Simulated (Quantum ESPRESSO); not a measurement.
# CrTe4Au: which magnetic order is lowest

Wanted: the moments of CrTe4Au and the energy of each order that was tried.

Program: Quantum ESPRESSO 7.5. Level of theory: PBE with U = 3.5 eV on Cr d (ortho-atomic projectors); plane waves with GBRV 1.5 PBE potentials, no spin-orbit coupling. Results are calculated unless marked as measured.

This is a report of a sequence of runs, with most program output left out.

## (1) The structure

It takes space group P2/m (No. 10, monoclinic). Conventional cell: a = 5.608 Å, b = 4.042 Å, c = 7.573 Å, α = 90.00°, β = 91.10°, γ = 90.00°. Cr has 6 Te at 2.75 to 2.77 Å nearest. Nearest to Te lie 2 Au at 2.69 Å and 1 Cr at 2.75 Å. Nearest to Te lie 2 Cr at 2.77 Å and 1 Te at 2.85 Å and 1 Au at 3.32 Å. Nearest to Au lie 6 Te at 2.69 to 3.32 Å. Farther neighbours and most contacts between anions are not listed.

As a file:

```cif
data_structure
_symmetry_space_group_name_H-M 'P2/m'
_symmetry_Int_Tables_number 10
_cell_length_a 5.6079
_cell_length_b 4.0416
_cell_length_c 7.5731
_cell_angle_alpha 90.000
_cell_angle_beta 91.096
_cell_angle_gamma 90.000
_cell_volume 171.61
loop_
_atom_site_label
_atom_site_type_symbol
_atom_site_symmetry_multiplicity
_atom_site_Wyckoff_symbol
_atom_site_fract_x
_atom_site_fract_y
_atom_site_fract_z
_atom_site_occupancy
Cr1 Cr 1 f 0.00000 0.50000 0.50000 1
Te1 Te 2 n 0.78514 0.50000 0.17000 1
Te2 Te 2 m 0.70269 0.00000 0.61606 1
Au1 Au 1 a 0.00000 0.00000 0.00000 1
```

The cell comes from Materials Project 2023-11-01, a database of computed structures, and need not be the stable phase.

## (2) Run 1, typed as ferro +

The signs are those of the starting moments on the seeded atoms, the atoms that are given a moment.

pw.in reads:

```
&CONTROL
  calculation = 'scf'
  prefix = 'pwscf'
  outdir = './tmp'
  pseudo_dir = './pseudo'
  disk_io = 'nowf'
/
&SYSTEM
  ibrav = 0
  celldm(1) = 8
  nat = 6
  ntyp = 3
  ecutwfc = 40
  ecutrho = 280
  nbnd = 36
  occupations = 'smearing'
  smearing = 'fd'
  degauss = 0.00367493
  nspin = 2
  starting_magnetization(1) = 0.2143
  starting_magnetization(2) = 0
  starting_magnetization(3) = 0
/
&ELECTRONS
  conv_thr = 1.2d-08
  electron_maxstep = 150
  mixing_beta = 0.3
/
ATOMIC_SPECIES
Cr     51.9961 cr_pbe_v1.5.uspp.F.UPF
Te    127.6000 te_pbe_v1.uspp.F.UPF
Au    196.9666 au_pbe_v1.uspp.F.UPF
CELL_PARAMETERS alat
   1.3246741965302    0.0000000000000    0.0000000000000
   0.0000000000000    0.9546997505579    0.0000000000000
  -0.0342224332688    0.0000000000000    1.7885509807243
ATOMIC_POSITIONS crystal
Cr      0.0000000000    0.5000000000    0.5000000000
Te      0.7851446900    0.5000000000    0.1699953700
Te      0.7026852700    0.0000000000    0.6160597400
Te      0.2148553100    0.5000000000    0.8300046300
Te      0.2973147300    0.0000000000    0.3839402600
Au      0.0000000000    0.0000000000    0.0000000000
K_POINTS automatic
6 6 6 0 0 0
HUBBARD {ortho-atomic}
U Cr-3d 3.5000
```

Run with:

```sh
OMP_NUM_THREADS=1 mpirun -n 4 pw.x -nk 4 -in pw.in > pw.out
```

Elapsed: 2.8 min, on 4 MPI ranks of Intel Xeon 6975P-C (Granite Rapids), shared host; peak memory 1.6 GiB.

Spin moment in the atom's sphere by atom:

```
atom  spin moment in the atom's sphere (μB)
 Cr1                                   3.51
 Te2                                  -0.07
 Te3                                  -0.14
 Te4                                  -0.07
 Te5                                  -0.14
 Au6                                   0.00
```

This step gave:

```yaml
smearing_term_ts: 0.008400 eV
magnetization: 3.076 μB
absolute_magnetization: 4.648 μB
final_state: ferromagnetic
```

Spin density in the ac plane at fractional y = 0.000, with atoms of Te and Au within 0.2 Å of it.

Ten even steps from '_' (-4.48 × 1e-2 e/Å³) to '@' (0.59 × 1e-2 e/Å³), each cell a mean:
```
%%%%%%%%%%%%%%%%%%%%%%%%%%%%%%%%
##%%@@%%%%%%%%%%%%%%%%%%%%%%%%%%
%%@@@@@@%%%%%%%%%%%%%%%%%%%%%%%%
%%%%%%%%%%%%%%%%%%##%%%%%%@@@@%%
%%%%%%%%%%%%%%%%##****%%@@@@@@%%
%%%%%%%%%%%%%%##**++**%%@@@@%%%%
%%%%%%%%%%%%%%##++++**##%%%%##%%
%%%%%%%%%%%%%%##**##**--++**++##
%%%%####**##%%%%%%%%**++**::--**
%%##++----++%%@@@@@@##++::__--**
%%**::__::++%%@@@@@@##--..::++##
##++..::****%%@@@@%%##**++**##%%
%%++--**==--######%%%%####%%%%%%
%%##**##++++##++**##%%%%%%%%%%%%
%%%%%%@@%%##++++**##%%%%%%%%%%%%
%%%%@@@@%%##++**##%%%%%%%%%%%%%%
%%%%@@@@%%######%%%%%%%%%%%%%%%%
%%%%@@%%%%%%%%%%%%%%%%%%%%@@@@%%
%%%%%%%%%%%%%%%%%%%%%%%%%%@@@@%%
##%%%%%%%%%%%%%%%%%%%%%%%%%%%%%%
%%####%%%%%%%%%%%%%%%%%%%%%%##%%
```
Columns run along a (5.6 Å), rows up along c (7.6 Å). Atoms in or near the plane, at fractional coordinates: Te at (0.70, 0.62), Te at (0.30, 0.38), Au at (0.00, 0.00).

Valence density in the ac plane at fractional y = 0.000, with atoms of Te and Au within 0.2 Å of it. It is the smooth field of the valence electrons, not physical close to the nuclei.

Ten steps, logarithmic in the rise over the least value, from '0' (0.0 e/Å³) to '9' (4.5 e/Å³), each cell a mean:
```
9974210000013689
8764210000012478
6543210000112345
3322110012222333
2211111123444322
1111111234555432
1111111345444542
2111112345333443
2222233455333543
2234444445444543
2345555544454432
2454334544333322
2454334543222111
2344334542111111
2345455432100111
2234554321111111
2233333211111222
4432221100112334
7653210000112457
9864210000013578
9975210000013689
```
Columns run along a (5.6 Å), rows up along c (7.6 Å). Atoms in or near the plane, at fractional coordinates: Te at (0.70, 0.62), Te at (0.30, 0.38), Au at (0.00, 0.00).

## (3) Start 2: antiferro q=(1/2,0,0) +−

This order needs a doubled cell of 12 atoms. The wavevector q is in fractions of the reciprocal vectors of the crystal's primitive cell, as the cells of these inputs are built from it; moments change sign between cells as cos(2π q·R).

pw.in reads:

```
&CONTROL
  calculation = 'scf'
  prefix = 'pwscf'
  outdir = './tmp'
  pseudo_dir = './pseudo'
  disk_io = 'nowf'
/
&SYSTEM
  ibrav = 0
  celldm(1) = 8
  nat = 12
  ntyp = 4
  ecutwfc = 40
  ecutrho = 280
  nbnd = 64
  occupations = 'smearing'
  smearing = 'fd'
  degauss = 0.00367493
  nspin = 2
  starting_magnetization(1) = 0.2143
  starting_magnetization(2) = -0.2143
  starting_magnetization(3) = 0
  starting_magnetization(4) = 0
/
&ELECTRONS
  conv_thr = 2.4d-08
  electron_maxstep = 150
  mixing_beta = 0.3
/
ATOMIC_SPECIES
Cr1    51.9961 cr_pbe_v1.5.uspp.F.UPF
Cr2    51.9961 cr_pbe_v1.5.uspp.F.UPF
Te    127.6000 te_pbe_v1.uspp.F.UPF
Au    196.9666 au_pbe_v1.uspp.F.UPF
CELL_PARAMETERS alat
   2.6493483930603    0.0000000000000    0.0000000000000
   0.0000000000000    0.9546997505579    0.0000000000000
  -0.0342224332688    0.0000000000000    1.7885509807243
ATOMIC_POSITIONS crystal
Cr1     0.0000000000    0.5000000000    0.5000000000
Cr2     0.5000000000    0.5000000000    0.5000000000
Te      0.3925723450    0.5000000000    0.1699953700
Te      0.8925723450    0.5000000000    0.1699953700
Te      0.3513426350    0.0000000000    0.6160597400
Te      0.8513426350    0.0000000000    0.6160597400
Te      0.1074276550    0.5000000000    0.8300046300
Te      0.6074276550    0.5000000000    0.8300046300
Te      0.1486573650    0.0000000000    0.3839402600
Te      0.6486573650    0.0000000000    0.3839402600
Au      0.0000000000    0.0000000000    0.0000000000
Au      0.5000000000    0.0000000000    0.0000000000
K_POINTS automatic
3 6 6 0 0 0
HUBBARD {ortho-atomic}
U Cr1-3d 3.5000
U Cr2-3d 3.5000
```

Wall time 8 min (4 MPI ranks); peak memory 2.7 GiB.

Spin moment in the atom's sphere by atom:

```
atom  spin moment in the atom's sphere (μB)
 Cr1                                   3.54
 Cr2                                  -3.54
 Te3                                   0.07
 Te4                                  -0.07
 Te5                                   0.15
 Te6                                  -0.15
 Te7                                  -0.07
 Te8                                   0.07
 Te9                                  -0.15
Te10                                   0.15
Au11                                   0.00
Au12                                   0.00
```

Read from the output:

| Quantity | Value |
| --- | --- |
| smearing term TS | 0.01675 eV |
| magnetization | 0 μB |
| absolute magnetization | 9.454 μB |
| final state | antiferromagnetic |

Spin density in the ac plane at fractional y = 0.000, with atoms of Te and Au within 0.2 Å of it.

Ten even steps from '_' (-4.31 × 1e-2 e/Å³) to '@' (4.30 × 1e-2 e/Å³), each cell a mean:
```
======++========++++++++++++++**++++++==++++++++++============--
==++++++========++++++++++++++++++======++++++++================
==++++++++====++++++++++++====++++========++++============++++==
++++++++++++++++++++++++++++================================++++
++++++++++++++++++++++++++++++++================================
==========++++++****++++++++++++++++++++++======----============
==++========++++****++**++****++++==++++++++====----==--==----==
==++========++++**++**%%**####**++==++++++++====--==--..--::::--
======------==++**++**##**%%%%**++++++******++==--==--::--....--
====--....::--++++++**##%%@@##++++++**%%%%##**======--::..__::==
==--..____::--====++##%%@@%%**++++**%%@@@@##**++++==::..__..--==
==--__..----======++**####**++==++**@@%%****++++++==--::::--==++
==--..--::..==----==++++++++++==++**%%**##%%++****++==========++
==--::------==----====++++++====++**##******++****++++======++++
====--======------====++++++++++++++**++++++******++++==========
============----========++++==++++++++++++++****++++++++====++==
++================================++++++++++++++++++++++++++++++
++++++++==============================++++++++++++++++++++++++++
==================++++++======++++++++++++++++++++======++++++==
--==============++++++++++====++**++++++++++++++========++++++==
================++++++++++++++++++++++++++++++++================
```
Columns run along a (11.2 Å), rows up along c (7.6 Å). Atoms in or near the plane, at fractional coordinates: Te at (0.35, 0.62), Te at (0.85, 0.62), Te at (0.15, 0.38), Te at (0.65, 0.38), Au at (0.00, 0.00), Au at (0.50, 0.00).

Valence density in the ac plane at fractional y = 0.000, with atoms of Te and Au within 0.2 Å of it. It is the smooth field of the valence electrons, not physical close to the nuclei.

Ten steps, logarithmic in the rise over the least value, from '_' (0.0 e/Å³) to '@' (4.5 e/Å³), each cell a mean:
```
@@@@##==::..__________..--**%%@@@@@@##==::..__________..--**%%@@
%%##**==::..__________..::++##%%%%##**==::..__________..::++##%%
**++==--::..________....::--==++**++==--::..________....::--==++
----::::....____..::::::::----------::::....____..::::::::------
::::............::--======--::::::::............::--======--::::
..............::--==++++++==--::..............::--==++++++==--::
..............--==++======++==::..............--==++======++==::
::..........::--==++------====--::..........::--==++------====--
::::::::::----==++++------++==--::::::::::----==++++------++==--
::::--============++======++==--::::--============++======++==--
::--==++++++++++======++====--::::--==++++++++++======++====--::
::==++==----==++====--------::::::==++==----==++====--------::::
::==++==----==++==--::::::......::==++==----==++==--::::::......
::--====----==++==::............::--====----==++==::............
::--==++==++++==--::..____......::--==++==++++==--::..____......
::::--==++++==--::..............::::--==++++==--::..............
::::----------::..........::::::::::----------::..........::::::
====--::::::....____....::----======--::::::....____....::----==
##**++--::..________....::==++####**++--::..________....::==++##
@@%%**==::..__________..--++##%%@@%%**==::..__________..--++##%%
@@@@##++::..__________..--**%%@@@@@@##++::..__________..--**%%@@
```
Columns run along a (11.2 Å), rows up along c (7.6 Å). Atoms in or near the plane, at fractional coordinates: Te at (0.35, 0.62), Te at (0.85, 0.62), Te at (0.15, 0.38), Te at (0.65, 0.38), Au at (0.00, 0.00), Au at (0.50, 0.00).

## (4) Start 3: antiferro q=(1/2,1/2,0) +−

The cell is doubled to 12 atoms to hold this order.

Edit pw.in of step 3 so:

```diff
@@ -36,13 +36,13 @@
    2.6493483930603    0.0000000000000    0.0000000000000
-   0.0000000000000    0.9546997505579    0.0000000000000
+   1.3246741965302    0.9546997505579    0.0000000000000
   -0.0342224332688    0.0000000000000    1.7885509807243
 ATOMIC_POSITIONS crystal
-Cr1     0.0000000000    0.5000000000    0.5000000000
-Cr2     0.5000000000    0.5000000000    0.5000000000
-Te      0.3925723450    0.5000000000    0.1699953700
-Te      0.8925723450    0.5000000000    0.1699953700
+Cr1     0.7500000000    0.5000000000    0.5000000000
+Cr2     0.2500000000    0.5000000000    0.5000000000
+Te      0.1425723450    0.5000000000    0.1699953700
+Te      0.6425723450    0.5000000000    0.1699953700
 Te      0.3513426350    0.0000000000    0.6160597400
 Te      0.8513426350    0.0000000000    0.6160597400
-Te      0.1074276550    0.5000000000    0.8300046300
-Te      0.6074276550    0.5000000000    0.8300046300
+Te      0.8574276550    0.5000000000    0.8300046300
+Te      0.3574276550    0.5000000000    0.8300046300
 Te      0.1486573650    0.0000000000    0.3839402600
```

Run time: 8.5 min. Hardware: 4 MPI ranks; peak memory 2.9 GiB; 34 min of CPU time.

Spin moment in the atom's sphere by atom:

```
atom  spin moment in the atom's sphere (μB)
 Cr1                                   3.49
 Cr2                                  -3.49
 Te3                                   0.08
 Te4                                  -0.08
 Te5                                   0.00
 Te6                                   0.00
 Te7                                  -0.08
 Te8                                   0.08
 Te9                                   0.00
Te10                                   0.00
Au11                                   0.00
Au12                                   0.00
```

This step gave:

```
smearing term TS       : 0.01928 eV
magnetization          : 0 μB
absolute magnetization : 8.948 μB
final state            : antiferromagnetic
```

## (5) Run 4 (antiferro q=(0,1/2,0) +−)

The cell is doubled to 12 atoms to hold this order.

pw.in reads:

```
&CONTROL
  calculation = 'scf'
  prefix = 'pwscf'
  outdir = './tmp'
  pseudo_dir = './pseudo'
  disk_io = 'nowf'
/
&SYSTEM
  ibrav = 0
  celldm(1) = 8
  nat = 12
  ntyp = 4
  ecutwfc = 40
  ecutrho = 280
  nbnd = 64
  occupations = 'smearing'
  smearing = 'fd'
  degauss = 0.00367493
  nspin = 2
  starting_magnetization(1) = 0.2143
  starting_magnetization(2) = -0.2143
  starting_magnetization(3) = 0
  starting_magnetization(4) = 0
/
&ELECTRONS
  conv_thr = 2.4d-08
  electron_maxstep = 150
  mixing_beta = 0.3
/
ATOMIC_SPECIES
Cr1    51.9961 cr_pbe_v1.5.uspp.F.UPF
Cr2    51.9961 cr_pbe_v1.5.uspp.F.UPF
Te    127.6000 te_pbe_v1.uspp.F.UPF
Au    196.9666 au_pbe_v1.uspp.F.UPF
CELL_PARAMETERS alat
   1.3246741965302    0.0000000000000    0.0000000000000
   0.0000000000000    1.9093995011157    0.0000000000000
  -0.0342224332688    0.0000000000000    1.7885509807243
ATOMIC_POSITIONS crystal
Cr1     0.0000000000    0.2500000000    0.5000000000
Cr2     0.0000000000    0.7500000000    0.5000000000
Te      0.7851446900    0.2500000000    0.1699953700
Te      0.7851446900    0.7500000000    0.1699953700
Te      0.7026852700    0.0000000000    0.6160597400
Te      0.7026852700    0.5000000000    0.6160597400
Te      0.2148553100    0.2500000000    0.8300046300
Te      0.2148553100    0.7500000000    0.8300046300
Te      0.2973147300    0.0000000000    0.3839402600
Te      0.2973147300    0.5000000000    0.3839402600
Au      0.0000000000    0.0000000000    0.0000000000
Au      0.0000000000    0.5000000000    0.0000000000
K_POINTS automatic
6 3 6 0 0 0
HUBBARD {ortho-atomic}
U Cr1-3d 3.5000
U Cr2-3d 3.5000
```

Wall time 8.4 min (4 MPI ranks); peak memory 2.7 GiB; 34 min of CPU time.

This step gave:

```yaml
smearing_term_ts: 0.01942 eV
magnetization: 0 μB
absolute_magnetization: 9.135 μB
final_state: antiferromagnetic
largest_moment: 3.505 μB
```

## (6) Run 5 (no spin polarisation)

pw.in reads:

```
&CONTROL
  calculation = 'scf'
  prefix = 'pwscf'
  outdir = './tmp'
  pseudo_dir = './pseudo'
  disk_io = 'nowf'
/
&SYSTEM
  ibrav = 0
  celldm(1) = 8
  nat = 6
  ntyp = 3
  ecutwfc = 40
  ecutrho = 280
  nbnd = 34
  occupations = 'smearing'
  smearing = 'fd'
  degauss = 0.00367493
/
&ELECTRONS
  conv_thr = 1.2d-08
  electron_maxstep = 150
  mixing_beta = 0.3
/
ATOMIC_SPECIES
Cr     51.9961 cr_pbe_v1.5.uspp.F.UPF
Te    127.6000 te_pbe_v1.uspp.F.UPF
Au    196.9666 au_pbe_v1.uspp.F.UPF
CELL_PARAMETERS alat
   1.3246741965302    0.0000000000000    0.0000000000000
   0.0000000000000    0.9546997505579    0.0000000000000
  -0.0342224332688    0.0000000000000    1.7885509807243
ATOMIC_POSITIONS crystal
Cr      0.0000000000    0.5000000000    0.5000000000
Te      0.7851446900    0.5000000000    0.1699953700
Te      0.7026852700    0.0000000000    0.6160597400
Te      0.2148553100    0.5000000000    0.8300046300
Te      0.2973147300    0.0000000000    0.3839402600
Au      0.0000000000    0.0000000000    0.0000000000
K_POINTS automatic
6 6 6 0 0 0
HUBBARD {ortho-atomic}
U Cr-3d 3.5000
```

Wall time 2.2 min (4 MPI ranks); peak memory 1.3 GiB; 8.6 min of CPU time.

Read from the output:

- smearing term TS: 0.02887 eV
- final state: non-magnetic (no spin polarisation)

## (7) A faulty input

As a test, an input with a fault in it is run.

pw.in reads:

```
&CONTROL
  calculation = 'scf'
  prefix = 'pwscf'
  outdir = './tmp'
  pseudo_dir = './pseudo'
  disk_io = 'nowf'
/
&SYSTEM
  ibrav = 0
  nat = 6
  ntyp = 3
  lda_plus_u = .true.
  Hubbard_U(1) = 4.0
  ecutwfc = 40
  ecutrho = 280
  nbnd = 36
  occupations = 'smearing'
  smearing = 'fd'
  degauss = 0.00367493
  nspin = 2
  starting_magnetization(1) = 0.2143
  starting_magnetization(2) = 0
  starting_magnetization(3) = 0
/
&ELECTRONS
  conv_thr = 1.2d-08
  electron_maxstep = 100
  mixing_beta = 0.3
/
ATOMIC_SPECIES
Cr     51.9961 cr_pbe_v1.5.uspp.F.UPF
Te    127.6000 te_pbe_v1.uspp.F.UPF
Au    196.9666 au_pbe_v1.uspp.F.UPF
CELL_PARAMETERS angstrom
   5.6078991734    0.0000000000    0.0000000000
   0.0000000000    4.0416428100    0.0000000000
  -0.1448778543    0.0000000000    7.5716833563
ATOMIC_POSITIONS crystal
Cr      0.0000000000    0.5000000000    0.5000000000
Te      0.7851446900    0.5000000000    0.1699953700
Te      0.7026852700    0.0000000000    0.6160597400
Te      0.2148553100    0.5000000000    0.8300046300
Te      0.2973147300    0.0000000000    0.3839402600
Au      0.0000000000    0.0000000000    0.0000000000
K_POINTS automatic
6 6 6 0 0 0
```

The job ended after 0.77 s (4 MPI ranks; peak memory 0.09 GiB).

The input was rejected at the start.

The program's message: “system_checkin (1): DFT+Hubbard input syntax has changed since v7.1”

The fault put into the input: the old Hubbard keywords.

## (8) Energies of the orders

An order is kept where moments of 0.15 μB or more survive with the typed signs; meshes match where a doubled cell samples the same k points as the first cell.

Orders:

```
                     start        final state  typed order kept  energy over the lowest (meV a seeded atom)  largest site moment (μB)  net moment (μB a cell of the first run)  mesh matched  CPU time (s)
                   ferro +      ferromagnetic               yes                                       51.42                     3.507                                    3.076           yes         665.2
  antiferro q=(1/2,0,0) +-  antiferromagnetic               yes                                           0                     3.544                                        0           yes          1906
antiferro q=(1/2,1/2,0) +-  antiferromagnetic               yes                                       80.52                     3.486                                        0           yes          2039
  antiferro q=(0,1/2,0) +-  antiferromagnetic               yes                                        51.1                     3.505                                        0           yes          2019
      no spin polarisation       non-magnetic                 -                                        2887                         0                                        0           yes         516.1
```

## (9) Occupations of the corrected shells in the lowest state

Occupations of the Hubbard shells:

```
block  type  shell  spin  electrons             occupation numbers
    1   Cr1     3d    up       4.18  0.634 0.657 0.957 0.960 0.973
    1   Cr1     3d  down     0.3466  0.019 0.019 0.026 0.139 0.145
    2   Cr2     3d    up     0.3467  0.019 0.019 0.026 0.139 0.145
    2   Cr2     3d  down       4.18  0.634 0.656 0.957 0.960 0.973
```

## (10) Results

```json
{
  "lowest state found": "antiferromagnetic (from antiferro q=(1/2,0,0) +-)",
  "largest site moment": "3.54 μB",
  "next state with moments": "antiferromagnetic, 51.1 meV a seeded atom higher",
  "state without moments (under the same U)": "2887 meV a seeded atom higher"
}
```

What this shows: Under a U the spinless run pays the Hubbard penalty of a partly filled shell, so its energy overstates what forming the moments gains. Only these 5 starts were compared; other wavevectors, canted and longer-period orders were not.

[Logs and program files are shortened in this print: banners, set-up blocks, solver, clock and traceback lines can be left out without a mark of their own.]

[Logs are printed without paths, hosts, clocks, repeated set-up lines and the standing remarks that a program may print on its own settings, such as how far it seeks lower states.]

[Hosts, paths, dates, database ids (printed as entryN), source tags and the programs' standing remarks are cut or masked in the printed files.]

[Where a cell is said to come from a database of computed structures, the database is the Materials Project.]
